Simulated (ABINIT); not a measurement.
**A GW run on SrTaNO2 (Pmm2) in ABINIT, with inputs changed**

A base run on SrTaNO2 (Pmm2), then changed inputs.

Calculated with ABINIT 10.8.3; PBEsol and many-body steps on it, plane waves.

Most raw output is cut from this account.

### 1. Set-up

It takes space group Pmm2 (No. 25, orthorhombic). Conventional cell: a = 4.055 Å, b = 4.098 Å, c = 4.076 Å, α = 90.00°, β = 90.00°, γ = 90.00°. Nearest to Sr lie 4 N at 2.81 to 2.94 Å and 8 O at 2.88 to 2.89 Å. Nearest to Ta lie 4 O at 1.98 to 2.09 Å and 2 N at 2.05 Å. N has 2 Ta at 2.05 Å and 4 Sr at 2.81 to 2.94 Å nearest. Nearest to O lie 2 Ta at 2.03 Å and 4 Sr at 2.89 Å. Nearest to O lie 2 Ta at 1.98 to 2.09 Å and 4 Sr at 2.88 Å. Farther neighbours and most contacts between anions are not listed.

The cell and positions are those that the Materials Project relaxed with its own functionals (PBE, PBE+U or r2SCAN), kept fixed. Spin-orbit coupling is left out unless a step names it.

### 2. Screening, 2×2×2 mesh, 42 bands, screening to 87.1 eV

This step: ABINIT 10.8.3; RPA screening on PBEsol, plane waves, norm-conserving pseudopotentials.

The RPA dielectric matrix is built and inverted for each q.

run.abi reads:

```
acell 3*1.0 Angstrom
rprim 
  4.055456000000 0.000000000000 0.000000000000
  0.000000000000 4.097852000000 0.000000000000
  0.000000000000 0.000000000000 4.075672000000
ntypat 4
znucl 38 73 7 8
natom 5
typat 1 2 3 4 4
xred 
  0.000000000000 0.000000000000 0.004458000000
  0.500000000000 0.500000000000 0.511321000000
  0.500000000000 0.000000000000 0.481143000000
  0.000000000000 0.500000000000 0.504843000000
  0.500000000000 0.500000000000 0.998236000000
pp_dirpath "pseudos"
pseudos "Sr.upf, Ta.upf, N.upf, O.upf"
ecut 36
ngkpt 2 2 2
nshiftk 1
shiftk 0 0 0
kptopt 1
chksymbreak 0
istwfk *1
occopt 1
irdwfk 1
optdriver 3
nband 42
ecuteps 3.2
inclvkb 2
awtr 1
symchi 1
indata_prefix "in"
outdata_prefix "out"
tmpdata_prefix "tmp"
```

Command:

```
OMP_NUM_THREADS=1 mpirun -n 4 abinit run.abi > log
```

Wall time 9.8 s (4 MPI ranks of Arm Neoverse V1, shared host); peak memory 0.68 GiB.

This step gave:

* ε∞ with local fields, on this mesh, along the program's q direction: 22.47
* the same without local fields: 25.51
* plasma frequency: 28.54 eV
* plane waves in the screening matrix: 123

Local fields lower ε∞ by 12 %. On a Γ-centred mesh this coarse the value itself is usually too large, while a short band sum pulls it down.

### 3. Base

The self-energy is evaluated for the states that the input lists, and the levels follow from it, in one-shot runs by the linearised quasiparticle equation.

This step: G0W0 on PBEsol, plane waves, norm-conserving pseudopotentials.

run.abi, as its differences from that of step 2:

```diff
@@ -26,8 +26,17 @@
 irdwfk 1
-optdriver 3
+optdriver 4
 nband 42
+gwcalctyp 0
+ecutsigx 36
+symsigma 1
+nkptgw 2
+kptgw 
+  0.0000000000 0.0000000000 0.5000000000
+  0.0000000000 0.0000000000 0.0000000000
+bdgw 
+  19 22
+  19 22
 ecuteps 3.2
-inclvkb 2
-awtr 1
-symchi 1
+irdscr 1
+ppmodel 1
 indata_prefix "in"
```

It took 5.1 s on 4 MPI ranks; peak memory 0.19 GiB; 20 s of CPU time.

This step gave:

```
G0W0 gap on the points computed              : 1.769 eV
starting gap on the mesh                     : 0.7755 eV
k of the valence top                         : 0, 0, 0.5
k of the conduction bottom                   : 0, 0, 0
Z at the valence top                         : 0.772
Z at the conduction bottom                   : 0.815
least direct G0W0 gap on the computed points : 1.881 eV
```

The gap on the mesh goes from 0.78 eV to 1.77 eV, a correction of +0.99 eV.

### 4. Exchange cutoff

run.abi, as its differences from that of step 3:

```diff
@@ -29,3 +29,3 @@
 gwcalctyp 0
-ecutsigx 36
+ecutsigx 72
 symsigma 1
```

It took 6.3 s on 4 MPI ranks; peak memory 0.56 GiB.

This step gave:

* G0W0 gap on the points computed: 1.770 eV
* starting gap on the mesh: 0.7755 eV
* k of the valence top: 0, 0, 0.5
* k of the conduction bottom: 0, 0, 0
* Z at the valence top: 0.772
* Z at the conduction bottom: 0.815
* least direct G0W0 gap on the computed points: 1.882 eV

### 5. Smaller part of the screening matrix

run.abi, as its differences from that of step 4:

```diff
@@ -29,3 +29,3 @@
 gwcalctyp 0
-ecutsigx 72
+ecutsigx 36
 symsigma 1
@@ -38,3 +38,3 @@
   19 22
-ecuteps 3.2
+ecuteps 1.6
 irdscr 1
```

It took 4.5 s on 4 MPI ranks; peak memory 0.19 GiB.

This step gave:

```yaml
g0w0_gap_on_the_points_computed: 2.022 eV
starting_gap_on_the_mesh: 0.7755 eV
k_of_the_valence_top: 0, 0, 0.5
k_of_the_conduction_bottom: 0, 0, 0
z_at_the_valence_top: 0.797
z_at_the_conduction_bottom: 0.821
least_direct_g0w0_gap_on_the_computed_points: 2.050 eV
```

### 6. No symmetry in the self-energy

run.abi, as its differences from that of step 5:

```diff
@@ -30,3 +30,3 @@
 ecutsigx 36
-symsigma 1
+symsigma 0
 nkptgw 2
@@ -38,3 +38,3 @@
   19 22
-ecuteps 1.6
+ecuteps 3.2
 irdscr 1
```

The job ended after 5.1 s (4 MPI ranks; peak memory 0.19 GiB; 20 s of CPU time).

Numbers from this step:

```
G0W0 gap on the points computed              : 1.769 eV
starting gap on the mesh                     : 0.7755 eV
k of the valence top                         : 0, 0, 0.5
k of the conduction bottom                   : 0, 0, 0
least direct G0W0 gap on the computed points : 1.881 eV
```

Against G0W0 in ABINIT (2×2×2 mesh, 42 bands, screening to 87.1 eV, Godby-Needs plasmon pole), the gap moves by +0.000 eV.

### 7. Fewer bands in the self-energy

run.abi, as its differences from that of step 6:

```diff
@@ -27,6 +27,6 @@
 optdriver 4
-nband 42
+nband 26
 gwcalctyp 0
 ecutsigx 36
-symsigma 0
+symsigma 1
 nkptgw 2
```

The job ended after 4.8 s (4 MPI ranks; peak memory 0.19 GiB).

This step gave:

```
G0W0 gap on the points computed              : 1.571 eV
starting gap on the mesh                     : 0.7755 eV
k of the valence top                         : 0, 0, 0.5
k of the conduction bottom                   : 0, 0, 0
Z at the valence top                         : 0.786
Z at the conduction bottom                   : 0.826
least direct G0W0 gap on the computed points : 1.737 eV
```

### 8. Scissors in G

run.abi, as its differences from that of step 7:

```diff
@@ -27,3 +27,3 @@
 optdriver 4
-nband 26
+nband 42
 gwcalctyp 0
@@ -41,2 +41,3 @@
 ppmodel 1
+mbpt_sciss 1.0 eV
 indata_prefix "in"
```

The job ended after 5 s (4 MPI ranks; peak memory 0.19 GiB; 20 s of CPU time).

This step gave:

| Property | Result |
| --- | --- |
| G0W0 gap on the points computed | 1.901 eV |
| starting gap on the mesh | 0.7755 eV |
| k of the valence top | 0, 0, 0.5 |
| k of the conduction bottom | 0, 0, 0 |
| Z at the valence top | 0.773 |
| Z at the conduction bottom | 0.817 |
| least direct G0W0 gap on the computed points | 2.009 eV |

### 9. Exchange cutoff of one hartree

run.abi, as its differences from that of step 8:

```diff
@@ -29,3 +29,3 @@
 gwcalctyp 0
-ecutsigx 36
+ecutsigx 1
 symsigma 1
@@ -41,3 +41,2 @@
 ppmodel 1
-mbpt_sciss 1.0 eV
 indata_prefix "in"
```

The job ended after 4.1 s (4 MPI ranks; peak memory 0.19 GiB; 16 s of CPU time).

The run ended normally, though the input holds a fault or crude settings.

The fault put into this input: exchange cutoff of one hartree. It printed a gap of 0.47 eV, an artefact of the input.

### 10. More bands than the file holds

run.abi, as its differences from that of step 9:

```diff
@@ -27,5 +27,5 @@
 optdriver 4
-nband 42
+nband 126
 gwcalctyp 0
-ecutsigx 1
+ecutsigx 36
 symsigma 1
```

Run time: 3.5 s. Hardware: 4 MPI ranks; peak memory 0.19 GiB.

The run stopped with an error after 3.5 s.

The program's words: Number of bands stored WFK file is less than required. WFK mband: 46, self-energy nband: 126

The fault put into this input: more bands than the file holds.

### 11. The runs together

Times are wall times on 4 MPI ranks of Arm Neoverse V1, shared host, good to a factor of about two. A run's time includes the screening step that it read.

```
                                 run   mesh  bands  screening cutoff (eV)  DFT gap (eV)  gap on the mesh (eV)  direct (eV)  ε∞ used  time
                                base  2×2×2     42                   87.1         0.776                 1.769        1.881    22.47  15 s
                     exchange cutoff  2×2×2     42                   87.1         0.776                 1.770        1.882    22.47  16 s
smaller part of the screening matrix  2×2×2     42                   43.5         0.776                 2.022        2.050    22.47  14 s
      no symmetry in the self-energy  2×2×2     42                   87.1         0.776                 1.769        1.881    22.47  15 s
      fewer bands in the self-energy  2×2×2     26                   87.1         0.776                 1.571        1.737    22.47  15 s
                       scissors in G  2×2×2     42                   87.1         0.776                 1.901        2.009    22.47  15 s
```

### 12. Results

| Quantity | Value |
| --- | --- |
| base | 1.769 eV |
| exchange cutoff | 1.770 eV |
| smaller part of the screening matrix | 2.022 eV |
| no symmetry in the self-energy | 1.769 eV |
| fewer bands in the self-energy | 1.571 eV |
| scissors in G | 1.901 eV |
| known limits | not at the basis limit; no spin-orbit coupling; coarse k mesh |

In words: Exchange cutoff: +0.001 eV against base (keys changed: ecutsigx). Smaller part of the screening matrix: +0.253 eV against base (keys changed: ecuteps). No symmetry in the self-energy: no change against base (keys changed: symsigma). Fewer bands in the self-energy: −0.198 eV against base (keys changed: nband). Scissors in G: +0.132 eV against base (keys changed: mbpt_sciss). Bands and cutoff are finite, so the gap is not at the basis limit. The miss can reach some tenths of an eV and take either sign; the mesh is an error of its own. In the G0W0 runs levels were corrected at 2 k points alone, so a gap called «on the mesh» is the least over those, and an edge elsewhere would be missed. The 2×2×2 mesh is coarse for this cell, which bears on the long-range parts of exchange and screening. The many-body steps are scalar-relativistic: spin-orbit coupling is not in them.

[Paths, hosts, dates, memory and timing lines, banners, echoed tables and standing remarks are left out of the program output.]

[Logs are printed without paths, hosts, clocks, repeated set-up lines and the standing remarks that a program may print on its own settings, such as how far it seeks lower states.]

[Runs of the session that timed out or met a known fault of the program may be left out.]

[Hosts, paths, dates, database ids (printed as entryN), source tags and the programs' standing remarks are cut or masked in the printed files.]

[G0W0 gaps are taken among the corrected bands and points alone; a level outside them can change the order at an edge.]

[Where the unnamed code stands beside ABINIT at settings called matched, ABINIT's density can come from a denser mesh and the files from another edition; pairs whose starting gaps differed by over 0.03 eV were left out, so agreement reads better than it is.]
